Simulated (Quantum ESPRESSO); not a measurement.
# Angle-resolved view of monolayer T-HfS2, strain -2 %, part 4 of 4

How far below the vacuum do the levels of monolayer T-HfS2, strain -2 % lie, and where along the normal do they sit? Spin–orbit coupling is left out of the bands unless a step names it.

Quantum ESPRESSO 7.5; DFT, PBEsol, plane waves, ultrasoft GBRV pseudopotentials, scalar-relativistic.

So far, gap on the k-mesh (eV): step 2 (relaxing the atoms) 1.04; step 3 (self-consistent run) 1.05.

### Step 5. Bands by layer (continued)

A(k,E), middle over k along the path and E. Zero: valence-band maximum.

Values in eV⁻¹, 12 rows by 16 columns, each cell a mean:
```
0.10 0.33 0.61 0.46 0.41 0.27 0.12 0.20 0.30 0.29 0.16 0.40 0.73 0.45 0.16 0.09
0.84 0.56 0.28 0.36 0.32 0.08 0.04 0.05 0.16 0.57 0.86 0.80 0.60 0.82 0.98 0.88
0.53 0.65 0.66 0.60 0.59 0.58 0.38 0.50 0.59 0.27 0.07 0.05 0.04 0.05 0.23 0.49
0.05 0.06 0.09 0.16 0.23 0.45 0.72 0.57 0.37 0.32 0.24 0.13 0.10 0.24 0.19 0.05
0.02 0.02 0.02 0.03 0.03 0.04 0.06 0.05 0.04 0.05 0.10 0.18 0.20 0.06 0.02 0.02
0.02 0.02 0.05 0.10 0.16 0.23 0.13 0.19 0.21 0.17 0.09 0.05 0.05 0.03 0.02 0.02
0.23 0.18 0.14 0.16 0.18 0.10 0.13 0.11 0.12 0.11 0.19 0.25 0.26 0.27 0.22 0.23
0.33 0.42 0.44 0.31 0.27 0.40 0.51 0.47 0.32 0.32 0.37 0.39 0.39 0.40 0.43 0.33
0.39 0.30 0.37 0.52 0.50 0.25 0.12 0.16 0.41 0.50 0.30 0.17 0.14 0.15 0.20 0.37
0.09 0.13 0.08 0.05 0.09 0.24 0.29 0.28 0.16 0.07 0.17 0.19 0.15 0.17 0.17 0.10
0.01 0.01 0.01 0.01 0.01 0.02 0.02 0.02 0.01 0.01 0.01 0.03 0.06 0.04 0.02 0.01
0.01 0.01 0.01 0.01 0.01 0.01 0.01 0.01 0.01 0.01 0.01 0.01 0.01 0.01 0.01 0.01
```
Columns: k along the path (Å⁻¹) from 0 to 2.78; rows upwards: E (eV) from -7.14 to 5.28.

Peaks of A(k,E) at the labelled points: for each region the eleven nearest the zero at most, each over 6 % of that point's highest, and the highest may be left out; weight and spread sum the levels within three half widths or 0.3 eV, so near peaks share levels. Peaks of the spectral function, the first 40 of 53 rows:

```
point  weight on  E (eV)  A (1/eV)  weight near the peak  rms spread of levels (eV)
    K      total   -3.66     4.817                     3                      0.126
    K      total      -2     5.946                     3                      0.044
    K      total    2.82     2.288                     1                          0
    K      total     3.6     4.337                     2                          0
    K        top   -3.66     1.284                 0.818                      0.128
    K        top   -1.98     1.807                 0.924                      0.045
    K        top    2.82     0.216                  0.09                          0
    K        top     3.6     0.605                  0.28                          0
    K     middle   -3.66     0.901                 0.531                       0.12
    K     middle   -2.02     1.248                 0.598                      0.027
    K     middle    2.82     1.237                 0.544                          0
    K     middle     3.6     2.267                 1.047                          0
    Γ      total   -4.36     2.169                     1                          0
    Γ      total    -2.7     4.293                     2                          0
    Γ      total   -1.08      2.26                     1                          0
    Γ      total       0     4.338                     2                          0
    Γ      total       2     4.397                     2                          0
    Γ      total    2.68     2.368                     1                          0
    Γ      total    4.98     2.532                     1                          0
    Γ        top   -4.36     0.545                 0.252                          0
    Γ        top    -2.7     0.832                 0.385                          0
    Γ        top   -1.08     0.638                 0.282                          0
    Γ        top       0     1.542                 0.717                          0
    Γ        top       2     0.395                 0.168                          0
    Γ        top    2.68     0.523                 0.232                          0
    Γ        top    4.98     0.628                 0.247                          0
    Γ     middle   -4.36      0.81                 0.376                          0
    Γ     middle    -2.7     1.401                 0.655                          0
    Γ     middle   -1.08     0.356                 0.157                          0
    Γ     middle       0     0.229                 0.096                          0
    Γ     middle       2     2.236                  1.04                          0
    Γ     middle    2.66     0.578                 0.221                          0
    M      total   -5.02     2.157                     1                          0
    M      total   -3.22     2.355                     1                          0
    M      total   -2.52     4.408                     2                      0.005
    M      total   -1.42     2.558                     2                      0.178
    M      total   -1.08     2.524                     2                      0.178
    M      total    1.06     2.157                     1                          0
    M      total    4.34     3.634                     2                      0.064
    M        top   -5.02     0.543                 0.251                          0
```

States with weight above 0.08 nearest the zero at K of the zone, within the window kept, -5.0 to 5.4 eV (levels that the program groups as degenerate share a row):

```
E (eV)  weight, total  weight, top  weight, middle
 -3.92           1.00         0.29            0.15
 -3.66           2.00         0.53            0.38
 -2.02           2.00         0.55            0.54
 -1.93           1.00         0.37            0.06
  2.81           1.00         0.09            0.54
  3.60           2.00         0.28            1.05
```

States with weight above 0.08 nearest the zero at Γ of the zone, within the window kept, -5.0 to 5.4 eV (levels that the program groups as degenerate share a row):

```
E (eV)  weight, total  weight, top  weight, middle
 -4.36           1.00         0.25            0.38
 -2.69           2.00         0.39            0.66
 -1.08           1.00         0.28            0.16
  0.00           2.00         0.72            0.10
  2.00           2.00         0.17            1.04
  2.67           1.00         0.23            0.22
  4.96           1.00         0.25            0.04
```

States with weight above 0.08 nearest the zero at M of the zone, within the window kept, -5.0 to 5.4 eV (levels that the program groups as degenerate share a row):

```
E (eV)  weight, total  weight, top  weight, middle
 -5.03           1.00         0.25            0.23
 -3.22           1.00         0.33            0.14
 -2.53           1.00         0.26            0.17
 -2.52           1.00         0.27            0.28
 -1.43           1.00         0.30            0.20
 -1.07           1.00         0.33            0.10
  1.05           1.00         0.20            0.31
  4.27           1.00         0.02            0.81
  4.40           1.00         0.04            0.69
```

### Step 6. Outcome

* ionisation potential: 6.27 eV
* electron affinity (Kohn–Sham): 5.22 eV

In words: The valence top of monolayer T-HfS2, strain -2 % lies 6.27 eV below the vacuum and the lowest empty level 5.22 eV. The gap on the path is indirect, from Γ to M. The structure comes from a computed Materials Project entry, not from a measurement. The strain counts from the parent's lattice, not from this functional's own. Spin–orbit coupling is left out, which matters for the heavy atoms here. The affinity uses the Kohn–Sham gap, which is too small, so the true affinity is lower and the true ionisation potential usually higher.

Measured cost of this study's runs, whether or not they are used above (HfS2, 3 atoms, cutoff 544.2 eV), on shared hosts:

| program | run | level | k-mesh | hardware | wall time |
| --- | --- | --- | --- | --- | --- |
| Quantum ESPRESSO's pw.x | relaxation of atoms | PBEsol+D3(BJ) | 6×6×1 | 4 MPI ranks of Arm Neoverse V2 | 47 s |
| Quantum ESPRESSO's pw.x | SCF | PBEsol | 12×12×1 | 4 MPI ranks of Arm Neoverse V2 | 25 s |
| Quantum ESPRESSO's pp.x and average.x | post-processing | PBEsol | 12×12×1 | 1 thread of Arm Neoverse V2 | 2 s |
| Quantum ESPRESSO's pw.x | bands at fixed density | PBEsol | – | 4 MPI ranks of Arm Neoverse V2 | 24 s |

Each time is that of one step. Some steps read the files of earlier runs, which need not all be listed here.

[Logs are printed without paths, hosts, clocks, repeated set-up lines and the standing remarks that a program may print on its own settings, such as how far it seeks lower states.]

[Hosts, paths, dates, database ids (printed as entryN), source tags and the programs' standing remarks are cut or masked in the printed files.]

[Maps of the electrostatic potential energy from the unnamed code leave out the sawtooth potential of an applied field or a dipole correction, so their vacuum need not be flat; work functions include it.]
